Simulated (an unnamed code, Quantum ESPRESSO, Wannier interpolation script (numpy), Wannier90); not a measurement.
## TlPb: spin Hall conductivity from Wannier functions

How well does TlPb turn a charge current into a spin current?

Main program and level: unnamed code; PBE, plane waves, spinors with spin–orbit coupling; Wannier interpolation.

### Step 1. The structure

The structure is trigonal, space group R-3m (No. 166). Conventional cell: a = 3.486 Å, b = 3.486 Å, c = 17.440 Å, α = 90.00°, β = 90.00°, γ = 120.00°. Nearest to Tl lie 6 Tl at 3.49 Å and 6 Pb at 3.54 Å. Nearest to Pb lie 6 Pb at 3.49 Å and 6 Tl at 3.54 Å. Farther neighbours are not listed.

The cell is taken from the Materials Project. The cell comes from a database of computed structures and need not be a phase that has been made.

### Step 2. Self-consistent run

Without spin–orbit coupling the spin Hall conductivity of a non-magnetic crystal vanishes, so the run uses two-component states. It also sets the energy scale for the windows of the Wannier step. A path through the zone is solved too, as a test for the model.

The input, input.yaml:

```yaml
crystal:
  lattice:
    - [1.7431759004, 1.0064230754, 5.8132186516]
    - [-1.7431759004, 1.0064230754, 5.8132186516]
    - [0.0, -2.0128461507, 5.8132186516]
  atoms:
    - { symbol: Tl, position: [0.5, 0.5, 0.5] }
    - { symbol: Pb, position: [0.0, 0.0, 0.0] }
kpoints:
  mp_grid: { grid: [7, 7, 7] }
  band_path:
    path:
      - [0.0, 0.0, 0.0]
      - [0.5, 0.5, 0.5]
      - [0.8133514419, 0.1866485581, 0.5]
      - [0.5, -0.1866485581, 0.1866485581]
      - [0.5, 0.0, 0.0]
      - [0.0, 0.0, 0.0]
    npoints: 15
scf:
  occupations: { method: fermi_dirac, width: 0.05 }
  n_extra_bands: 11
  max_iter: 120
  lower_state_search: "off"
hamiltonian:
  xc: pbe
  pseudopotentials: { kind: nc_fr }
magnetization:
  noncollinear: true
  spin_orbit: true
basis:
  ecutwfc: 670.0
output:
  write_bands: true
  eigenvalues: true
checkpoint:
  write: ck
```

Launch:

```sh
$ dft run input.yaml --threads 4 --pin off --max-ram 9216MiB --backend cpu --events-out ev --progress --plain --runs-dir out
```

Numbers of over 12 decimals in the logs are rounded to 6 here.

The log of the run:

```text
Warning: basis.ecutwfc = 670 eV is below the records' recommended 843.552974 eV, and the density's cutoff is lower with it unless basis.ecutrho_ratio is high enough to keep the records' density cutoff: compare with a run at a higher cutoff
basis.fft_grid_basis auto: the FFT boxes are laid along the combinations [[1, 0, -1], [0, 1, -1], [0, 0, 1]] of the cell's own vectors, 3.486, 3.486 and 6.152 Å long. The dense box has 30×30×54 points. Along the cell's own vectors, as sized, it would have 54×54×54, 3.24 times as many. Of the 12 symmetry operations that the crystal satisfies within crystal.symmetry.tolerance (time reversal apart; of a slab, those that [...]
scf.n_extra_bands = 11 over 27 filled bands (N_el = 27.0): the run solves 38 bands
Engine: dft, aarch64-unknown-linux-gnu
Pseudopotentials: kind: nc_fr
Pseudopotential: Tl, nc_fr, valence charge 13, recommended cutoff 843.552974 eV (normal), Tl.nc_fr.paw (PseudoDojo's, or run here from an input of PseudoDojo's: the run reads no file of this project's for it)
Pseudopotential: Pb, nc_fr, valence charge 14, recommended cutoff 761.918815 eV (normal), Pb.nc_fr.paw (PseudoDojo's, or run here from an input of PseudoDojo's: the run reads no file of this project's for it)
Functional definition: PBE
  parameter kappa = 0.804
  parameter beta = 0.066725
  exchange = pbe_x(kappa = kappa, mu = beta*pi^2/3)
  correlation = pbe_c(beta = beta)
non-collinear run that drives no moment, with spin-orbit: no starting moment large enough to seed its density (crystal.atoms[].spin), no starting occupations that ask for one, no magnetisation constraint and no magnetic field, so the semilocal B_xc is pinned to zero
Crystal: 2 atoms, lattice volume = 61.191 Å³
Basis set: ecut = 670 eV, 2425 PW (Γ), FFT grids on a1−a3, a2−a3, a3
Bands: 38, of which v1, the nominal top of the filled ones, is band 27 counted from 1 (26 counted from 0)
Symmetry: 12 space group operations + 12 with time reversal
Magnetic group: BNS 166.98 (UNI 1328), of the structure as read, at distance tolerance 3.9e-5 Å
k-points: 44 of 343
Projection manifold: j_resolved (fully-relativistic pseudo-atomic orbitals)
Non-local potential: Tl, projectors of the file, l = 0: 2, l = 1: 4, l = 2: 4
Non-local potential: Pb, projectors of the file, l = 0: 2, l = 1: 4, l = 2: 4
Initial density: superposition of atomic densities (chi_scale 0.1, normalization cell, long waves kept (reshape's long-wave potential 0.06 eV rms))
Initial wavefunctions: pseudopotential atomic-orbital guess
Functional: x = pbe(κ = 0.804, μ = 0.219515), c = pbe(β = 0.066725)
SCF iter   1: F=—  HF=-3563.451589 eV  |F-HF|=—  |Δ(HF+E_count)|=         —  Δρ=3.92e-2  dr2=4.96e0  dr2_m=0.00e0 (ungated)  ethr=3.10e-3  |M|=0.00e0 ∫|m|=0.00e0 μB  |m|>n=0.0e0 m-floor=0.0e0 τ_xc=0.0e0  β_m=0.30  ⟨swp⟩=9.4  Hψ=4773  notcnv=0  defer=20
preconditioner: auto → none  [insulator: Δε(μ)=0.148 eV  Ē_g=16.071 eV  σ=0.050 eV  W_gap=0.63  n_scr=16 (ndim 8)  ℏωp=24.7 eV  f_vac=0.000  D(μ)=0.67/eV (n_scr^D=2)  ε∞_Penn≈3.4]
SCF iter   2: F=—  HF=-3562.074411 eV  |F-HF|=—  |Δ(HF+E_count)|=    1.38e0  Δρ=7.22e-3  dr2=4.90e-2  dr2_m=0.00e0 (ungated)  ethr=3.10e-3  |M|=0.00e0 ∫|m|=0.00e0 μB  |m|>n=0.0e0 m-floor=0.0e0 τ_xc=0.0e0  β_m=0.30  ⟨swp⟩=3.2  Hψ=1981  notcnv=0  defer=188
preconditioner: auto → Kerker (q_TF=auto, 2.381 Å⁻¹)  [metal: Δε(μ)=0.049 eV  Ē_g=16.220 eV  σ=0.050 eV  W_gap=0.23  n_scr=16 (ndim 8)  ℏωp=24.7 eV  f_vac=0.000  D(μ)=1.13/eV (n_scr^D=2)]
spin=Noncollinear: Kerker preconditioning applied to the charge; magnetization (m_x, m_y, m_z) channels mix plain (no charge-response kernel on spin).
SCF iter   3: F=—  HF=-3562.066238 eV  |F-HF|=—  |Δ(HF+E_count)|=   8.17e-3  Δρ=5.38e-3  dr2=2.80e-2  dr2_m=0.00e0 (ungated)  ethr=1.82e-4  |M|=0.00e0 ∫|m|=0.00e0 μB  |m|>n=0.0e0 m-floor=0.0e0 τ_xc=0.0e0  β_m=0.65  ⟨swp⟩=2.0  Hψ=1006  notcnv=0  defer=188
SCF iter   4: F=—  HF=-3562.055777 eV  |F-HF|=—  |Δ(HF+E_count)|=   1.05e-2  Δρ=1.14e-3  dr2=7.73e-4  dr2_m=0.00e0 (ungated)  ethr=1.04e-4  |M|=0.00e0 ∫|m|=0.00e0 μB  |m|>n=0.0e0 m-floor=0.0e0 τ_xc=0.0e0  β_m=0.82  ⟨swp⟩=2.0  Hψ=1509  notcnv=0  defer=188
SCF iter   5: F=—  HF=-3562.055729 eV  |F-HF|=—  |Δ(HF+E_count)|=   4.71e-5  Δρ=2.39e-4  dr2=6.12e-5  dr2_m=0.00e0 (ungated)  ethr=2.86e-6  |M|=0.00e0 ∫|m|=0.00e0 μB  |m|>n=0.0e0 m-floor=0.0e0 τ_xc=0.0e0  β_m=0.90  ⟨swp⟩=2.3  Hψ=1188  notcnv=0  defer=188
SCF iter   6: F=—  HF=-3562.055774 eV  |F-HF|=—  |Δ(HF+E_count)|=   4.43e-5  Δρ=5.95e-5  dr2=2.35e-6  dr2_m=0.00e0 (ungated)  ethr=2.27e-7  |M|=0.00e0 ∫|m|=0.00e0 μB  |m|>n=0.0e0 m-floor=0.0e0 τ_xc=0.0e0  β_m=0.95  ⟨swp⟩=2.2  Hψ=1037  notcnv=0  defer=188
SCF iter   7: F=-3562.055775 eV  HF=-3562.055775 eV  |F-HF|=5.41e-9  |Δ(HF+E_count)|=   1.05e-6  Δρ=1.22e-5  dr2=8.30e-8  dr2_m=0.00e0 (ungated)  ethr=3.70e-10  |M|=0.00e0 ∫|m|=0.00e0 μB  |m|>n=0.0e0 m-floor=0.0e0 τ_xc=0.0e0  ⟨swp⟩=11.0  Hψ=4662  notcnv=0
SCF 1 converged in 7 iterations: F = -3562.055775 eV  dr2 = 8.30e-8
NSCF: frozen V_eff on 76 k-points
SCF converged after 7 iterations
Magnetization: |M| = 0.0000 μB,  M = (+0.0000, +0.0000, +0.0000) μB
Absolute magnetization: 0.0000 μB (∫|m|)
  site 0: m = (+0.0000, +0.0000, +0.0000) μB, |m| = 0.0000 μB  (R = 1.44 Å)
  site 1: m = (+0.0000, +0.0000, +0.0000) μB, |m| = 0.0000 μB  (R = 1.44 Å)
Free energy (F): -3562.055775 eV
Harris-Foulkes:  -3562.055775 eV  (|F-HF|=5.41e-9)
Internal energy: -3562.047786 eV  (E = F + TS)
E sigma→0 (E₀):  -3562.051781 eV
Entropy (-TS):   -0.007989 eV (-3.994 meV/atom)
Fermi energy:    10.455924 eV
--- Per-component energies (eV) ---
  E_band       = -29.926792
  E_kinetic    = 1786.991601
  E_local      = -1829.705763  (includes V_loc(G=0)·N_el)
  E_nonlocal   = -672.902929
  E_hartree    = 637.977447
  E_xc         = -1059.866296
  E_vxc        = -590.262422  (∫ρ·V_xc dr)
  E_ewald      = -2424.541846
  E_smearing   = -0.007989  (= −TS)
  E_closure    = 0.000000  (closes the sum)
  Σ components = -3562.055775   (vs F -3562.055775, Δ=0.00e0)
--- Band table (eV; the first three rows and the last of 44) ---
  k-point 0: bands = [... 23 lower, 3.9960, 6.9580, 6.9580, 15.6052, 15.6052, 17.4866, 17.4866, 17.8325, ... 7 higher]
  k-point 1: bands = [... 23 lower, 4.2002, 7.4706, 7.4706, 13.8283, 13.8283, 15.9250, 15.9250, 16.4904, ... 7 higher]
  k-point 2: bands = [... 23 lower, 4.8492, 8.8073, 8.8073, 10.5590, 10.5590, 12.9050, 12.9050, 14.9609, ... 7 higher]
  k-point 43: bands = [... 23 lower, 2.4247, 11.5645, 11.5645, 12.4797, 12.4797, 14.2616, 14.2616, 15.9578, ... 7 higher]
```

Run time: 16 s. Hardware: 4 threads of Arm Neoverse V1, shared host; peak memory 0.65 GiB.

The column dr2 measures how far the density is from self-consistency, as an energy; F and HF (Harris–Foulkes) agree once it is small.

Numbers from this step:

| Item | Value |
| --- | --- |
| Fermi energy | 10.46 eV |

The run, held to time reversal, converged; its Fermi energy lies at 10.46 eV on this program's zero.

The cutoff lies under the one recommended for these potentials, to save time; total energies need not be converged at it.

### Step 3. Wannier functions

Hall sums need up to millions of k-points, far too many to solve directly. Wannier functions carry the Hamiltonian from a coarse mesh to any point. States in the frozen window are kept exactly on the mesh, and the wide outer window gives the s and p orbitals states to project on.

Trial orbitals: Tl 6s, Tl 6p, Tl 5d, Pb 6s, Pb 6p and Pb 5d (36 spinor functions). The windows are counted from the Fermi energy of the run before: outer to 15.1 eV above it, frozen to 3.0 eV.

input.yaml, the sections that differ from step 2:

```yaml
kpoints:
  mp_grid: { grid: [7, 7, 7] }
checkpoint:
  read: ck
  post_process_only: true
output:
  wannier:
    kmesh: [5, 5, 5]
    projections:
      - { species: Tl, l: s, shell: 6 }
      - { species: Tl, l: p, shell: 6 }
      - { species: Tl, l: d, shell: 5 }
      - { species: Pb, l: s, shell: 6 }
      - { species: Pb, l: p, shell: 6 }
      - { species: Pb, l: d, shell: 5 }
    seedname: w
    disentanglement: { window: [-8.86, 25.52], frozen_window: [-8.86, 13.46] }
# crystal, scf, hamiltonian, magnetization, basis: as in step 2
```

The log of the run:

```text
[...]
Crystal: 2 atoms, lattice volume = 61.191 Å³
Basis set: ecut = 670 eV, 2425 PW (Γ), FFT grids on a1−a3, a2−a3, a3
Bands: 38, of which v1, the nominal top of the filled ones, is band 27 counted from 1 (26 counted from 0)
[... 1 set-up line left out ...]
[...]
k-points: 44 of 343
Projection manifold: j_resolved (fully-relativistic pseudo-atomic orbitals)
[...]
Stability of the state it starts from, as read at its close in the noncollinear treatment: not read negative (Ritz values of 1 − χ₀K, real part plus size of imaginary part, from 0.93 to 1.7, by its mixing steps under the symmetry group of the SCF that read it)
[...]
NSCF: frozen V_eff on 44 k-points
SCF 1: post-processed at a frozen density
[...]
the Wannier pass solved 21 of the 125 points of its mesh, and has the states at the others by symmetry: states obtained by the crystal's operations at points that were solved too leave a residual of 3.39e-13 eV (read by the count's bands and the next), within 5.56e-6 eV
[...]
post-processed at a frozen density (a non-self-consistent diagonalisation pass)
Frozen density: held to its close (this run's Kohn–Sham map moves it by 1.000 times the closing residual that it is held to, a close tighter than 2.5e-8 e/Å³ being held as that figure; up to 4 times is held)
Magnetization: |M| = 0.0000 μB,  M = (+0.0000, +0.0000, +0.0000) μB
Absolute magnetization: 0.0000 μB (∫|m|)
  site 0: m = (+0.0000, +0.0000, +0.0000) μB, |m| = 0.0000 μB  (R = 1.44 Å)
  site 1: m = (+0.0000, +0.0000, +0.0000) μB, |m| = 0.0000 μB  (R = 1.44 Å)
Free energy (F): -3562.055775 eV
[...]
Internal energy: -3562.047786 eV  (E = F + TS)
E sigma→0 (E₀):  -3562.051781 eV
Entropy (-TS):   -0.007989 eV (-3.994 meV/atom)
Fermi energy:    10.455924 eV
[...]
--- Band table (eV; the first three rows and the last of 44) ---
  k-point 0: bands = [... 23 lower, 3.9960, 6.9580, 6.9580, 15.6052, 15.6052, 17.4866, 17.4866, 17.8325, ... 7 higher]
  k-point 1: bands = [... 23 lower, 4.2002, 7.4706, 7.4706, 13.8283, 13.8283, 15.9250, 15.9250, 16.4904, ... 7 higher]
  k-point 2: bands = [... 23 lower, 4.8492, 8.8073, 8.8073, 10.5590, 10.5590, 12.9050, 12.9050, 14.9609, ... 7 higher]
  k-point 43: bands = [... 23 lower, 2.4247, 11.5645, 11.5645, 12.4797, 12.4797, 14.2616, 14.2616, 15.9578, ... 7 higher]
```

It took 32 s on 4 threads; peak memory 1 GiB.

The run warns that some states missed the solver's threshold; the test on the path below shows whether that reached the model.

The run wrote the overlaps, projections and energies for the next step.

### Step 4. Berry-phase sums

Now the model is summed over the zone. Several meshes show the convergence; the finer ones use the symmetry of the state to skip equivalent points.

A script picks the subspace from the projections, lowers the spread by a short descent, and takes spin and orbital operators from the orthonormalised projections. Pairs of states closer than 0.02 eV are damped in the spin and orbital sums (the key broadening serves the optics alone). Meshes are rounded to multiples of the Wannier mesh, and the results are averaged over the point group, which imposes its zeros and equalities. The tops of the windows are set anew from the energies on the Wannier mesh. 

The input, berry.in:

```
seed = w
model = projections
fermi_energy = 10.45592
temperature = 100
threads = 4
electrons = 27
meshes = 20 20 20  45 45 45  70 70 70
reduce_mesh = true
outer_window = -8.86 24.49
frozen_window = -8.86 13.46
subspace_iterations = 15
spread_steps = 150
start = atomic
broadening = 0.1
bands_file = bands.tsv
path = 0 0 0  0.5 0.5 0.5  0.81335144 0.18664856 0.5  0.5 -0.18664856 0.18664856  0.5 0 0  0 0 0
check_window = 1.5
```

Launch:

```sh
$ python berry.py berry.in
```

The log of the run:

```text
Wannier interpolation of Berry-phase quantities

 bands 54, functions 36, k-points 125 (5 5 5), neighbours 8
 states in the outer window: 44 to 52; frozen: 26 to 34
 subspace: Omega_I = 35.8250 A^2 after 15 iterations; least singular value of the projections 3.69e-01; spread descent 48 steps; share on the trial orbitals 0.9959
 total spread 54.9540 A^2
   n      centre (A)                     spread (A^2)
   1    0.0000    0.0000    8.7198     1.7136
   2    0.0000    0.0000    8.7198     1.7136
   3    0.0000    0.0000    8.7198     3.3234
   4    0.0000    0.0000    8.7198     3.3234
   5    0.0000    0.0000    8.7198     3.0459
   6    0.0000    0.0000    8.7198     3.0459
[...]
sums are averaged over 24 operations of the point group (12 with time reversal)
 Fermi level of the model for 27 electrons at 100 K: 10.3934 eV (-62 meV from the typed one)

 bands on the path within 1.5 eV of the Fermi level: miss against the run's own, r.m.s. 162.9 meV, largest 259 meV (484 levels)
 model ready after 17 s

 anomalous Hall conductivity at the Fermi level (S/cm)
   mesh            T = 0: yz          zx          xy    |  T: yz          zx          xy       seconds   points summed
   20   20   20          0.0         0.0         0.0  |         0.0         0.0         0.0       5.9      8000
   45   45   45          0.0         0.0         0.0  |         0.0         0.0         0.0       7.9     10625
   70   70   70          0.0         0.0         0.0  |         0.0         0.0         0.0      28.6     36000
 mesh 20 20 20: spin Hall z:xy x:yz y:zx    -145.5    -285.9    -202.8; orbital    1003.8    1476.1    1478.1; Nernst   0.000   0.000   0.000
 mesh 45 45 45: spin Hall z:xy x:yz y:zx    -118.2    -301.5    -208.2; orbital    1011.6    1480.1    1479.4; Nernst   0.000   0.000   0.000
 mesh 70 70 70: spin Hall z:xy x:yz y:zx    -122.5    -298.3    -208.0; orbital    1009.4    1480.5    1478.6; Nernst   0.000   0.000   0.000
 largest part removed by the averaging on the shifted mesh 20 20 20 (noise of model and mesh): ahc 0, shc 11, ohc 11

 at the Fermi level, T = 100 K: states below 27.001, density of states 0.999 /eV a cell
[...]
plasma energies xx yy zz (eV):    7.082    7.082    6.860
[...]
spin Hall conductivity ((hbar/e) S/cm); rows current, columns field
   x       -13.7        0.0        0.0
             0.0       13.7     -298.3
             0.0      208.0        0.0
   y         0.0       13.7      298.3
            13.7        0.0        0.0
          -208.0        0.0        0.0
   z         0.0     -122.5        0.0
           122.5        0.0        0.0
             0.0        0.0        0.0
 orbital (atom-centred) Hall conductivity ((hbar/e) S/cm); rows current, columns field
   x       108.4        0.0        0.0
             0.0     -108.4     1480.5
             0.0    -1478.6        0.0
   y         0.0     -108.4    -1480.5
          -108.4        0.0        0.0
          1478.6        0.0        0.0
   z         0.0     1009.4        0.0
         -1009.4        0.0        0.0
             0.0        0.0        0.0
[...]
done after 59 s
```

Wall time 60 s (4 threads); peak memory 0.52 GiB; 3.2 min of CPU time.

The model misses the run's bands near the Fermi energy by more than 50 meV r.m.s. or 400 meV, so its sums are not taken as properties.

Read from the output:

```
least singular value of the projections            : 0.3690
miss along the path near the Fermi energy, r.m.s.  : 0.1629 eV
miss along the path near the Fermi energy, largest : 0.2593 eV
```

### Step 5. What came out

```json
{"Hall conductivities": "none obtained"}
```

No Hall value is taken from this chain: the model missed its limits, as told above.

[Logs and program files are shortened in this print: banners, set-up blocks, solver, clock and traceback lines can be left out without a mark of their own.]

[Logs are printed without paths, hosts, clocks, repeated set-up lines and the standing remarks that a program may print on its own settings, such as how far it seeks lower states.]

[Hosts, paths, dates, database ids (printed as entryN), source tags and the programs' standing remarks are cut or masked in the printed files.]

[Where a cell is said to come from a database of computed structures, the database is the Materials Project.]

[Lattice constants of own cells that a recipe calls measured were typed without a cited source.]

[This study's Quantum ESPRESSO runs used version 7.5.]
